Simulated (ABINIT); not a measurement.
# A GW chain in ABINIT: Rb2Te (Fm-3m)

How does a plane-wave GW calculation on Rb2Te (Fm-3m) run from the first input to the gap?

Method: LDA and many-body steps on it, plane waves, in ABINIT 10.8.3.

## Step 1: Starting point

It takes space group Fm-3m (No. 225, cubic). The conventional cell has a = 8.562 Å, b = 8.562 Å, c = 8.562 Å, α = 90.00°, β = 90.00°, γ = 90.00°. Nearest to Rb lie 4 Te at 3.71 Å. Nearest to Te lie 8 Rb at 3.71 Å. Farther neighbours and most contacts between anions are not listed.

The cell and positions are those that the Materials Project relaxed with its own functionals (PBE, PBE+U or r2SCAN), kept fixed. Spin-orbit coupling is left out unless a step names it.

## Step 2: Ground state

This step: ABINIT 10.8.3; DFT, LDA, plane waves, norm-conserving pseudopotentials.

The ground-state density comes first.

The input, run.abi:

```
acell 3*1.0 Angstrom
rprim 
  0.000000000000 4.281104429000 4.281104429000
  4.281104429000 0.000000000000 4.281104429000
  4.281104429000 4.281104429000 -0.000000000000
ntypat 2
znucl 37 52
natom 3
typat 1 1 2
xred 
  0.250000000000 0.250000000000 0.250000000000
  0.750000000000 0.750000000000 0.750000000000
  0.000000000000 0.000000000000 0.000000000000
pp_dirpath "pseudos"
pseudos "Rb.upf, Te.upf"
ecut 39
ngkpt 4 4 4
nshiftk 1
shiftk 0 0 0
kptopt 1
chksymbreak 0
nband 26
occopt 1
tolvrs 1e-10
nstep 60
prtwf 0
optforces 0
optstress 0
indata_prefix "in"
outdata_prefix "out"
tmpdata_prefix "tmp"
```

Launch:

```
$ OMP_NUM_THREADS=1 mpirun -n 8 abinit run.abi > log
```

Numbers of over 12 decimals in the logs are rounded to 6 here.

The program printed:

```text
.Version 10.8.3 of ABINIT. v10.8.2 released Aug 2026.

 Symmetries : space group Fm -3 m (#225); Bravais cF (face-center cubic)
================================================================================
 Values of the parameters that define the memory need of the present run
     intxc =       0    ionmov =       0      iscf =       7    lmnmax =       6
     lnmax =       6     mgfft =      72  mpssoang =       3    mqgrid =    3001
     natom =       3  nloc_mem =       1    nspden =       1   nspinor =       1
    nsppol =       1      nsym =      48    n1xccc =    2501    ntypat =       2
    occopt =       1   xclevel =       1
-    mband =          26        mffmem =           1         mkmem =           1
       mpw =       12392          nfft =      373248          nkpt =           8
================================================================================
  Rough estimation (10% accuracy) of disk space for files :
================================================================================

--------------------------------------------------------------------------------
------------- Echo of variables that govern the present computation ------------
--------------------------------------------------------------------------------
 -outvars: echo values of preprocessed input variables --------
            acell      1.8897261259E+00  1.8897261259E+00  1.8897261259E+00 Bohr

      chksymbreak           0
             ecut      3.90000000E+01 Hartree
-          fftalg         312

              ixc       -1012
              kpt      0.00000000E+00  0.00000000E+00  0.00000000E+00
                       2.50000000E-01  0.00000000E+00  0.00000000E+00
                       5.00000000E-01  0.00000000E+00  0.00000000E+00
                       2.50000000E-01  2.50000000E-01  0.00000000E+00
                       5.00000000E-01  2.50000000E-01  0.00000000E+00
                      -2.50000000E-01  2.50000000E-01  0.00000000E+00
                       5.00000000E-01  5.00000000E-01  0.00000000E+00
                      -2.50000000E-01  5.00000000E-01  2.50000000E-01
         kptrlatt        4    0    0      0    4    0      0    0    4
          kptrlen      4.57646008E+01
P           mkmem           1
            natom           3
            nband          26
            ngfft          72      72      72
             nkpt           8
            nstep          60
             nsym          48
           ntypat           2
              occ      2.000000  2.000000  2.000000  2.000000  2.000000  2.000000
                       2.000000  2.000000  2.000000  2.000000  2.000000  2.000000
                       2.000000  2.000000  2.000000  2.000000  2.000000  2.000000
                       2.000000  2.000000  2.000000  0.000000  0.000000  0.000000
                       0.000000  0.000000
        optforces           0
        optstress           0
            prtwf           0
            rprim      0.0000000000E+00  4.2811044290E+00  4.2811044290E+00
                       4.2811044290E+00  0.0000000000E+00  4.2811044290E+00
                       4.2811044290E+00  4.2811044290E+00 -0.0000000000E+00
          spgroup         225

           tolvrs      1.00000000E-10

             xred      2.5000000000E-01  2.5000000000E-01  2.5000000000E-01
                       7.5000000000E-01  7.5000000000E-01  7.5000000000E-01
[...]
znucl       37.00000   52.00000

================================================================================

 chkinp: Checking input parameters for consistency.

================================================================================
== DATASET  1 ==================================================================
-   mpi_nproc: 8, omp_nthreads: 1 (-1 if OMP is not activated)

--- !DatasetInfo
iteration_state: {dtset: 1, }
dimensions: {natom: 3, nkpt: 8, mband: 26, nsppol: 1, nspinor: 1, nspden: 1, mpw: 12392, }
cutoff_energies: {ecut:  39.0, pawecutdg:  -1.0, }
electrons: {nelect:   4.20000000E+01, charge:   0.00000000E+00, occopt:   1.00000000E+00, tsmear:   1.00000000E-02, }

 Real(R)+Recip(G) space primitive vectors, cartesian coordinates (Bohr,Bohr^-1):
 R(1)=  0.0000000  8.0901149  8.0901149  G(1)= -0.0618038  0.0618038  0.0618038
 R(2)=  8.0901149  0.0000000  8.0901149  G(2)=  0.0618038 -0.0618038  0.0618038
 R(3)=  8.0901149  8.0901149  0.0000000  G(3)=  0.0618038  0.0618038 -0.0618038
 Unit cell volume ucvol=  1.0589954E+03 bohr^3
 Angles (23,13,12)=  6.00000000E+01  6.00000000E+01  6.00000000E+01 degrees

 getcut: wavevector=  0.0000  0.0000  0.0000  ngfft=  72  72  72
         ecut(hartree)=     39.000   => boxcut(ratio)=   2.23854

 getcut : COMMENT -
  Note that boxcut > 2.2 ; recall that boxcut=Gcut(box)/Gcut(sphere) = 2
  is sufficient for exact treatment of convolution.
  Such a large boxcut is a waste : you could raise ecut
  e.g. ecut=   48.857965 Hartrees makes boxcut=2

--- Pseudopotential description ------------------------------------------------
- Rb Generated using ONCVPSP code by D. R. Hamann
- 37.00000   9.00000  180309                  znucl, zion, pspdat
12 -1012 2 -1 2226                            pspcod,pspxc,lmax,lloc,mmax
     nproj     2     2     2
  pspatm : epsatm=   34.43095479
         --- l  ekb(1:nproj) -->
[...]
pspatm: atomic psp has been read  and splines computed

- Te Generated using ONCVPSP code by D. R. Hamann
- 52.00000  24.00000  180309                  znucl, zion, pspdat
12 -1012 2 -1 1278                            pspcod,pspxc,lmax,lloc,mmax
     nproj     2     2     2
  pspatm : epsatm=   29.40961451
         --- l  ekb(1:nproj) -->
[...]
pspatm: atomic psp has been read  and splines computed

   4.12740401E+03                                ecore*ucvol(ha*bohr**3)
--------------------------------------------------------------------------------

_setup2: Arith. and geom. avg. npw (full set) are   12324.609   12324.585

================================================================================

--- !BeginCycle
iteration_state: {dtset: 1, }
solver: {iscf: 7, nstep: 60, nline: 4, wfoptalg: 0, }
tolerances: {tolvrs: 1.00E-10, }

     iter   Etot(hartree)      deltaE(h)  residm     vres2
 ETOT  1  -333.54523153088    -3.335E+02 1.030E+00 3.539E+01
 ETOT  2  -335.21779227712    -1.673E+00 5.775E-03 1.294E+03
 ETOT  3  -335.23935445016    -2.156E-02 3.966E-03 8.785E+02
 ETOT  4  -335.27087561496    -3.152E-02 1.203E-03 1.932E+02
 ETOT  5  -335.28032317948    -9.448E-03 1.551E-03 6.894E-01
 ETOT  6  -335.28016170464     1.615E-04 1.547E-03 4.170E+00
 ETOT  7  -335.28016959351    -7.889E-06 5.158E-04 3.959E+00
 ETOT  8  -335.28034269487    -1.731E-04 2.276E-04 2.087E-01
 ETOT  9  -335.28035098800    -8.293E-06 1.450E-04 2.403E-02
 ETOT 10  -335.28035211177    -1.124E-06 6.721E-05 4.322E-05
 ETOT 11  -335.28035211373    -1.957E-09 5.616E-05 1.394E-06
 ETOT 12  -335.28035211383    -1.003E-10 5.063E-05 1.134E-08
 ETOT 13  -335.28035211391    -7.964E-11 2.101E-05 3.825E-10
 ETOT 14  -335.28035211388     3.212E-11 3.849E-05 1.240E-11

 At SCF step   14       vres2   =  1.24E-11 < tolvrs=  1.00E-10 =>converged.

--- !ResultsGS
iteration_state: {dtset: 1, }
comment   : Summary of ground state results
lattice_vectors:
- [  0.0000000,   8.0901149,   8.0901149, ]
- [  8.0901149,   0.0000000,   8.0901149, ]
- [  8.0901149,   8.0901149,  -0.0000000, ]
lattice_lengths: [  11.44115,   11.44115,   11.44115, ]
lattice_angles: [ 60.000,  60.000,  60.000, ] # degrees, (23, 13, 12)
lattice_volume:   1.0589954E+03
convergence: {deltae:  3.212E-11, res2:  1.240E-11, residm:  3.849E-05, diffor:  0.000E+00, }
etotal    :  -3.35280352E+02
entropy   :   0.00000000E+00
fermie    :   1.24387312E-02
cartesian_stress_tensor: null
pressure_GPa: null
xred      :
- [  2.5000E-01,   2.5000E-01,   2.5000E-01, Rb]
- [  7.5000E-01,   7.5000E-01,   7.5000E-01, Rb]
- [  0.0000E+00,   0.0000E+00,   0.0000E+00, Te]
cartesian_forces: null
force_length_stats: {min: null, max: null, mean: null, }

 Integrated electronic density in atomic spheres:
 ------------------------------------------------
 Atom  Sphere_radius  Integrated_density
[...]
2        2.00000          6.01090557
    3        2.00000         19.96714292
================================================================================

 ----iterations are completed or convergence reached----

 Mean square residual over all n,k,spin=   21.764E-08; max=  38.489E-06
 reduced coordinates (array xred) for    3 atoms
       0.250000000000      0.250000000000      0.250000000000
       0.750000000000      0.750000000000      0.750000000000
       0.000000000000      0.000000000000      0.000000000000
 rms dE/dt=  0.0000E+00; max dE/dt=  0.0000E+00; dE/dt below (all hartree)
    1       0.000000000000      0.000000000000      0.000000000000
    2       0.000000000000      0.000000000000      0.000000000000
    3       0.000000000000      0.000000000000      0.000000000000

 cartesian coordinates (angstrom) at end:
    1      2.140552     2.140552     2.140552
    2      6.421657     6.421657     6.421657
    3      0.000000     0.000000     0.000000
 length scales=  1.889726125908  1.889726125908  1.889726125908 bohr
              =  1.000000000000  1.000000000000  1.000000000000 angstroms
 prteigrs : about to open file out_EIG
 Fermi (or HOMO) energy (hartree) =   0.01244   Average Vxc (hartree)=  -0.26921
 Eigenvalues (hartree) for nkpt=   8  k points:
 kpt#   1, nband= 26, wtk=  0.01563, kpt=  0.0000  0.0000  0.0000 (reduced coord)
  -5.74116   -3.91045   -3.91045   -3.91045   -1.24478   -1.24478   -1.24478   -1.24463
  -1.24463   -0.95739   -0.95602   -0.37630   -0.37630   -0.37630   -0.36959   -0.36959
  -0.36959   -0.30528    0.00496    0.00496    0.00496    0.07300    0.16874    0.16874
   0.24042    0.24042
 prteigrs : prtvol=0 or 1, do not print more k-points.

--- !EnergyTerms
iteration_state     : {dtset: 1, }
comment             : Components of total free energy in Hartree
kinetic             :  1.08899244453761E+02
hartree             :  1.40481968241989E+02
xc                  : -5.06558738987578E+01
Ewald energy        : -1.31426984518588E+02
psp_core            :  3.89747124037244E+00
local_psp           : -3.88314807172053E+02
non_local_psp       : -1.81613704606022E+01
total_energy        : -3.35280352113879E+02
total_energy_eV     : -9.12344316205927E+03
band_energy         : -5.62873093405292E+01

== END DATASET(S) ==============================================================
================================================================================

 -outvars: echo values of variables after computation  --------
           etotal     -3.3528035211E+02
            nband          26
             nkpt           8
          spgroup         225
 [... the other variables as echoed above ...]

 Calculation completed.
```

It took 40 s on 8 MPI ranks of Arm Neoverse N1, shared host; peak memory 1.2 GiB.

This step gave:

- total energy: -9123.4432 eV
- gap: 1.648 eV
- k of the valence top: 0.5, 0.5, 0
- k of the conduction bottom: 0, 0, 0
- least direct gap: 1.851 eV

The gap is indirect, with the least direct gap 0.20 eV higher.

(Part 1 of 3 ends here.)

[Paths, hosts, dates, memory and timing lines, banners, echoed tables and standing remarks are left out of the program output.]

[Logs are printed without paths, hosts, clocks, repeated set-up lines and the standing remarks that a program may print on its own settings, such as how far it seeks lower states.]

[Runs of the session that timed out or met a known fault of the program may be left out.]

[Hosts, paths, dates, database ids (printed as entryN), source tags and the programs' standing remarks are cut or masked in the printed files.]

[G0W0 gaps are taken among the corrected bands and points alone; a level outside them can change the order at an edge.]

[Where the unnamed code stands beside ABINIT at settings called matched, ABINIT's density can come from a denser mesh and the files from another edition; pairs whose starting gaps differed by over 0.03 eV were left out, so agreement reads better than it is.]
